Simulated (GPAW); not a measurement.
# Optical spectrum of W, level by level

Settings are changed, step by step, from a base run on W.

Program: GPAW 26.7.0. Level of theory: DFT, PBE, plane-wave PAW (GPAW data sets), scalar-relativistic, RPA, optical limit. Results are calculated unless marked as measured.

Most raw output is cut from this account.

## (1) The structure

Symmetry: Im-3m, No. 229, cubic system. Conventional cell: a = 3.165 Å, b = 3.165 Å, c = 3.165 Å, α = 90.00°, β = 90.00°, γ = 90.00°. W has 8 W at 2.74 Å nearest.

## (2) Ground state

First the ground state: is it a metal or has it a gap?

This step: DFT, PBE, plane-wave PAW (GPAW data sets), scalar-relativistic, ground state (GPAW 26.7.0).

File gs.py:

```python
from ase import Atoms
from ase.dft.bandgap import bandgap
from gpaw import GPAW, PW, FermiDirac

atoms = Atoms(['W'],
              cell=[[-1.582345000000, 1.582345000000, 1.582345000000],
                    [1.582345000000, -1.582345000000, 1.582345000000],
                    [1.582345000000, 1.582345000000, -1.582345000000]],
              scaled_positions=[[0.000000000000, 0.000000000000, 0.000000000000]],
              pbc=[True, True, True])
atoms.calc = GPAW(mode=PW(400), xc='PBE', kpts={'size': (10, 10, 10), 'gamma': True},
                  occupations=FermiDirac(0.05), maxiter=150, txt='gs.txt')
print('energy (eV)', atoms.get_potential_energy())
print('Fermi level (eV)', atoms.calc.get_fermi_level())
print('valence electrons', atoms.calc.get_number_of_electrons())
print('gap (eV)', bandgap(atoms.calc, output=None)[0])
print('direct gap (eV)', bandgap(atoms.calc, direct=True, output=None)[0])
atoms.calc.write('gs.gpw')
```

The run is started by

```console
$ OMP_NUM_THREADS=1 python gs.py
```

Run time: 5.5 s. Hardware: 1 thread of Arm Neoverse V1, shared host; peak memory 0.12 GiB.

This step gave:

```
energy       : -11.56 eV
Fermi energy : 14.77 eV
electrons    : 14
```

There are states at the Fermi level within the smearing, so the occupations stay smeared and the carriers get a Drude term.

## (3) Bands for the response

At the fixed density, many empty bands are solved on the mesh of the response, since the spectrum sums over them.

This step: DFT, PBE, plane-wave PAW (GPAW data sets), scalar-relativistic, bands at fixed density (GPAW 26.7.0).

File nscf.py:

```python
from ase.dft.bandgap import bandgap
from gpaw import GPAW, FermiDirac

calc = GPAW('gs.gpw').fixed_density(kpts={'size': (22, 22, 22), 'gamma': True}, nbands=24, convergence={'bands': 18},
                                    occupations=FermiDirac(0.05), txt='nscf.txt')
print('gap (eV)', bandgap(calc, output=None)[0])
print('direct gap (eV)', bandgap(calc, direct=True, output=None)[0])
print('top band over the Fermi level (eV)', min(calc.get_eigenvalues(kpt=k)[17] for k in range(len(calc.get_ibz_k_points()))) - calc.get_fermi_level())
calc.write('full.gpw', mode='all')
```

The run is started by

```console
$ OMP_NUM_THREADS=1 python nscf.py
```

It took 33 s on 1 thread; peak memory 0.18 GiB.

## (4) Dielectric function, RPA

Transitions between filled and empty bands, summed over the zone, give the optical response, so mesh, band count and broadening shape it.

The induced potential is part of this response.

This step: DFT, PBE, plane-wave PAW (GPAW data sets), scalar-relativistic, RPA, optical limit (GPAW 26.7.0).

File df.py:

```python
from gpaw.response.df import DielectricFunction

df = DielectricFunction('full.gpw', frequencies={'type': 'nonlinear', 'domega0': 0.03, 'omega2': 8},
                        ecut=50,
                        eta=0.1,
                        nbands=18,
                        rate=0.05,
                        txt='df.txt')
for direction in ['x']:
    df.get_dielectric_function(xc='RPA', direction=direction, filename=f'df_{direction}.csv')
```

The run is started by

```console
$ OMP_NUM_THREADS=1 python df.py
```

The job ended after 12 s (1 thread; peak memory 0.19 GiB).

This step gave:

* main peak of the optical conductivity above 1 eV, first axis: 5.245 eV

Table of Im ε, E ∥ x by photon energy; read off at these points:

| photon energy (eV) | Im ε, E ∥ x |
| --- | --- |
| 0.50 | 88.4 |
| 1.00 | 13.8 |
| 1.50 | 15.1 |
| 2.00 | 19.5 |
| 2.50 | 19.9 |
| 3.00 | 16.9 |
| 3.50 | 18.5 |
| 4.00 | 15.3 |
| 4.50 | 17.5 |
| 5.00 | 20.5 |
| 5.22 | 25.3 |
| 5.50 | 18.4 |
| 6.00 | 11.1 |
| 6.50 | 7.89 |
| 7.00 | 5.34 |
| 7.50 | 4.15 |
| 8.00 | 3.18 |
| 8.50 | 3.33 |
| 9.00 | 3.39 |
| 9.50 | 3.43 |
| 10.00 | 3.87 |
| 10.50 | 4.12 |
| 11.00 | 4.39 |
| 11.50 | 3.31 |
| 12.00 | 3.33 |
| 12.50 | 2.97 |
| 13.00 | 2.55 |
| 13.50 | 2.32 |
| 14.00 | 1.52 |
| 14.50 | 1.75 |

The Im ε, E ∥ x has a distinct peak at 5.22 eV. 

## (5) ALDA kernel

The adiabatic LDA kernel adds short-range exchange and correlation to the response; in crystals it binds no excitons.

This step: DFT, PBE, plane-wave PAW (GPAW data sets), scalar-relativistic, linear-response TDDFT with the ALDA kernel, optical limit (GPAW 26.7.0).

df.py: that of step 4 with these lines changed.

```diff
@@ -9,2 +9,2 @@
 for direction in ['x']:
-    df.get_dielectric_function(xc='RPA', direction=direction, filename=f'df_{direction}.csv')
+    df.get_dielectric_function(xc='ALDA', direction=direction, filename=f'df_{direction}.csv')
```

The run is started by

```console
$ OMP_NUM_THREADS=1 python df.py
```

It took 12 s on 1 thread; peak memory 0.29 GiB.

This step gave:

* main peak of the optical conductivity above 1 eV, first axis: 5.244 eV

The runs together. Im ε against photon energy; read off at these points:

| photon energy (eV) | base run | ALDA kernel |
| --- | --- | --- |
| 0.50 | 88.4 | 88.4 |
| 1.00 | 13.8 | 13.8 |
| 1.50 | 15.1 | 15.1 |
| 2.00 | 19.5 | 19.5 |
| 2.50 | 19.9 | 19.9 |
| 3.00 | 16.9 | 16.9 |
| 3.50 | 18.5 | 18.5 |
| 4.00 | 15.3 | 15.3 |
| 4.50 | 17.5 | 17.5 |
| 5.00 | 20.5 | 20.4 |
| 5.22 | 25.3 | 25.2 |
| 5.50 | 18.4 | 18.4 |
| 6.00 | 11.1 | 11.1 |
| 6.50 | 7.89 | 7.88 |
| 7.00 | 5.34 | 5.33 |
| 7.50 | 4.15 | 4.14 |
| 8.00 | 3.18 | 3.18 |
| 8.50 | 3.33 | 3.32 |
| 9.00 | 3.39 | 3.39 |
| 9.50 | 3.43 | 3.42 |
| 10.00 | 3.87 | 3.86 |
| 10.50 | 4.12 | 4.11 |
| 11.00 | 4.39 | 4.36 |
| 11.50 | 3.31 | 3.29 |
| 12.00 | 3.33 | 3.31 |
| 12.50 | 2.97 | 2.94 |
| 13.00 | 2.55 | 2.53 |
| 13.50 | 2.32 | 2.30 |
| 14.00 | 1.52 | 1.52 |
| 14.50 | 1.75 | 1.74 |

The conductivity's main peak above 1 eV hardly moves (5.245 to 5.244 eV), at about the same cost with the bands' step included (this step alone took 12 s, against 12 s).

The Im ε (base run) has a distinct peak at 5.22 eV. 

## (6) Broadening, 0.3 eV

The broadening is typed; it stands in for lifetimes and for the finite mesh, and it sets peak heights.

This step: DFT, PBE, plane-wave PAW (GPAW data sets), scalar-relativistic, RPA, optical limit (GPAW 26.7.0).

File df.py:

```python
from gpaw.response.df import DielectricFunction

df = DielectricFunction('full.gpw', frequencies={'type': 'nonlinear', 'domega0': 0.03, 'omega2': 8},
                        ecut=50,
                        eta=0.3,
                        nbands=18,
                        rate=0.05,
                        txt='df.txt')
for direction in ['x']:
    df.get_dielectric_function(xc='RPA', direction=direction, filename=f'df_{direction}.csv')
```

The run is started by

```console
$ OMP_NUM_THREADS=1 python df.py
```

Elapsed: 12 s, on 1 thread; peak memory 0.19 GiB.

The runs together. The Im ε by photon energy; read off at these points:

| photon energy (eV) | base run | broadening, 0.3 eV |
| --- | --- | --- |
| 0.50 | 88.4 | 56.0 |
| 1.00 | 13.8 | 17.2 |
| 1.50 | 15.1 | 14.4 |
| 2.00 | 19.5 | 16.9 |
| 2.50 | 19.9 | 18.1 |
| 3.00 | 16.9 | 16.8 |
| 3.50 | 18.5 | 17.1 |
| 4.00 | 15.3 | 15.7 |
| 4.50 | 17.5 | 16.4 |
| 5.00 | 20.5 | 18.9 |
| 5.17 | 24.9 | 19.6 |
| 5.22 | 25.3 | 19.6 |
| 5.50 | 18.4 | 17.1 |
| 6.00 | 11.1 | 11.6 |
| 6.50 | 7.89 | 8.16 |
| 7.00 | 5.34 | 5.82 |
| 7.50 | 4.15 | 4.60 |
| 8.00 | 3.18 | 3.82 |
| 8.50 | 3.33 | 3.58 |
| 9.00 | 3.39 | 3.55 |
| 9.50 | 3.43 | 3.57 |
| 10.00 | 3.87 | 3.88 |
| 10.50 | 4.12 | 4.05 |
| 11.00 | 4.39 | 3.99 |
| 11.50 | 3.31 | 3.48 |
| 12.00 | 3.33 | 3.17 |
| 12.50 | 2.97 | 2.82 |
| 13.00 | 2.55 | 2.51 |
| 13.50 | 2.32 | 2.19 |
| 14.00 | 1.52 | 1.80 |
| 14.50 | 1.75 | 1.74 |

The conductivity's main peak above 1 eV hardly moves (5.245 to 5.244 eV), at about the same cost with the bands' step included (this step alone took 12 s, against 12 s).

The Im ε (base run) has a distinct peak at 5.22 eV. 

## (7) Local-field cutoff, 20 eV

Local fields come from the short-wavelength part of the response; the cutoff sets how many plane waves describe it.

df.py: that of step 6 with these lines changed.

```diff
@@ -3,4 +3,4 @@
 df = DielectricFunction('full.gpw', frequencies={'type': 'nonlinear', 'domega0': 0.03, 'omega2': 8},
-                        ecut=50,
-                        eta=0.3,
+                        ecut=20,
+                        eta=0.1,
                         nbands=18,
```

The run is started by

```console
$ OMP_NUM_THREADS=1 python df.py
```

The job ended after 11 s (1 thread; peak memory 0.19 GiB).

Read-outs, printed or worked out from the files:

```
main peak of the optical conductivity above 1 eV, first axis : 5.240 eV
```

The local-field cutoff is low, so local fields may not be converged.

The runs together. The Im ε by photon energy; read off at these points:

| photon energy (eV) | base run | local-field cutoff, 20 eV |
| --- | --- | --- |
| 0.50 | 88.4 | 88.4 |
| 1.00 | 13.8 | 13.8 |
| 1.50 | 15.1 | 15.1 |
| 2.00 | 19.5 | 19.5 |
| 2.50 | 19.9 | 19.9 |
| 3.00 | 16.9 | 16.9 |
| 3.50 | 18.5 | 18.5 |
| 4.00 | 15.3 | 15.3 |
| 4.50 | 17.5 | 17.5 |
| 5.00 | 20.5 | 20.4 |
| 5.22 | 25.3 | 25.1 |
| 5.50 | 18.4 | 18.2 |
| 6.00 | 11.1 | 11.0 |
| 6.50 | 7.89 | 7.82 |
| 7.00 | 5.34 | 5.30 |
| 7.50 | 4.15 | 4.11 |
| 8.00 | 3.18 | 3.15 |
| 8.50 | 3.33 | 3.30 |
| 9.00 | 3.39 | 3.37 |
| 9.50 | 3.43 | 3.40 |
| 10.00 | 3.87 | 3.82 |
| 10.50 | 4.12 | 4.03 |
| 11.00 | 4.39 | 4.26 |
| 11.50 | 3.31 | 3.18 |
| 12.00 | 3.33 | 3.22 |
| 12.50 | 2.97 | 2.85 |
| 13.00 | 2.55 | 2.47 |
| 13.50 | 2.32 | 2.22 |
| 14.00 | 1.52 | 1.49 |
| 14.50 | 1.75 | 1.69 |

The conductivity's main peak above 1 eV hardly moves (5.245 to 5.240 eV), at about the same cost with the bands' step included (this step alone took 11 s, against 12 s).

## (8) Coarser mesh, 10×10×10

A change of the response mesh tests the sum over the zone.

This step: DFT, PBE, plane-wave PAW (GPAW data sets), scalar-relativistic, bands at fixed density (GPAW 26.7.0).

nscf.py: that of step 3 with these lines changed.

```diff
@@ -3,3 +3,3 @@
 
-calc = GPAW('gs.gpw').fixed_density(kpts={'size': (22, 22, 22), 'gamma': True}, nbands=24, convergence={'bands': 18},
+calc = GPAW('gs.gpw').fixed_density(kpts={'size': (10, 10, 10), 'gamma': True}, nbands=24, convergence={'bands': 18},
                                     occupations=FermiDirac(0.05), txt='nscf.txt')
```

The run is started by

```console
$ OMP_NUM_THREADS=1 python nscf.py
```

The job ended after 6.2 s (1 thread; peak memory 0.13 GiB).

## (9) Dielectric function on the coarser mesh, 10×10×10

The spectrum is a sum over the zone, so the mesh is the first thing to converge.

This step: DFT, PBE, plane-wave PAW (GPAW data sets), scalar-relativistic, RPA, optical limit (GPAW 26.7.0).

df.py: that of step 7 with these lines changed.

```diff
@@ -3,3 +3,3 @@
 df = DielectricFunction('full.gpw', frequencies={'type': 'nonlinear', 'domega0': 0.03, 'omega2': 8},
-                        ecut=20,
+                        ecut=50,
                         eta=0.1,
```

The run is started by

```console
$ OMP_NUM_THREADS=1 python df.py
```

Wall time 3.3 s (1 thread); peak memory 0.18 GiB.

The sum runs over mesh points 0.28 Å⁻¹ apart with no interpolation, so peaks are partly noise of the mesh, and the Drude plasma energy, a sum over the Fermi surface, isn't converged.

The Im ε has structure finer than the step of the table below, so its rows give means over 0.5 eV, whole bins alone (the curve runs from 0.305 to 15.0 eV). Peaks (eV: height): base run 5.22: 25.3; dielectric function on the coarser mesh, 10×10×10 2.02: 29.7, 2.70: 16.6, 3.76: 34.1, 5.08: 30.8, 6.12: 17.0, 12.83: 5.54.

The runs together. Im ε against photon energy; means over each step:

| photon energy (eV) | base run | dielectric function on the coarser mesh, 10×10×10 |
| --- | --- | --- |
| 1.0 | 16.0 | 6.27 |
| 1.5 | 14.4 | 15.4 |
| 2.0 | 18.5 | 25.6 |
| 2.5 | 20.2 | 14.9 |
| 3.0 | 17.3 | 12.0 |
| 3.5 | 18.5 | 21.5 |
| 4.0 | 15.9 | 16.4 |
| 4.5 | 16.8 | 15.8 |
| 5.0 | 21.5 | 24.3 |
| 5.5 | 19.3 | 16.7 |
| 6.0 | 11.6 | 12.8 |
| 6.5 | 7.83 | 7.55 |
| 7.0 | 5.22 | 5.04 |
| 7.5 | 4.16 | 3.90 |
| 8.0 | 3.38 | 3.21 |
| 8.5 | 3.29 | 3.37 |
| 9.0 | 3.40 | 3.35 |
| 9.5 | 3.39 | 4.00 |
| 10.0 | 3.92 | 3.57 |
| 10.5 | 4.18 | 4.54 |
| 11.0 | 4.16 | 3.57 |
| 11.5 | 3.53 | 4.06 |
| 12.0 | 3.22 | 2.74 |
| 12.5 | 2.78 | 2.34 |
| 13.0 | 2.48 | 3.82 |
| 13.5 | 2.16 | 1.67 |
| 14.0 | 1.64 | 1.12 |
| 14.5 | 1.69 | 2.12 |

## (10) What came out

- main peak of the optical conductivity above 1 eV, first axis: 5.25 eV

In words: The conductivity's main peak above 1 eV changes by under 1 % in “local-field cutoff, 20 eV”, “ALDA kernel” and “broadening, 0.3 eV”. The carriers' damping of 0.05 eV is typed, not computed; it shapes the response at the lowest energies. Spin-orbit coupling is left out although heavy atoms are present. The sum runs over mesh points, so small or evenly spaced maxima can still be ripples of the mesh. In this version of GPAW the matrix elements of the optical limit are incomplete, which can lower ε − 1 by up to a tenth where first-row anions or d states rule, and shift it by more in d metals. GPAW's carrier term has the form −ωp²/(ω + i·rate)², which damps like twice the rate and fails at low energy, so the curves leave the lowest energies out.

[Machine, clock and banner lines and Python warnings are left out of the logs.]

[Logs are printed without paths, hosts, clocks, repeated set-up lines and the standing remarks that a program may print on its own settings, such as how far it seeks lower states.]

[Hosts, paths, dates, database ids (printed as entryN), source tags and the programs' standing remarks are cut or masked in the printed files.]
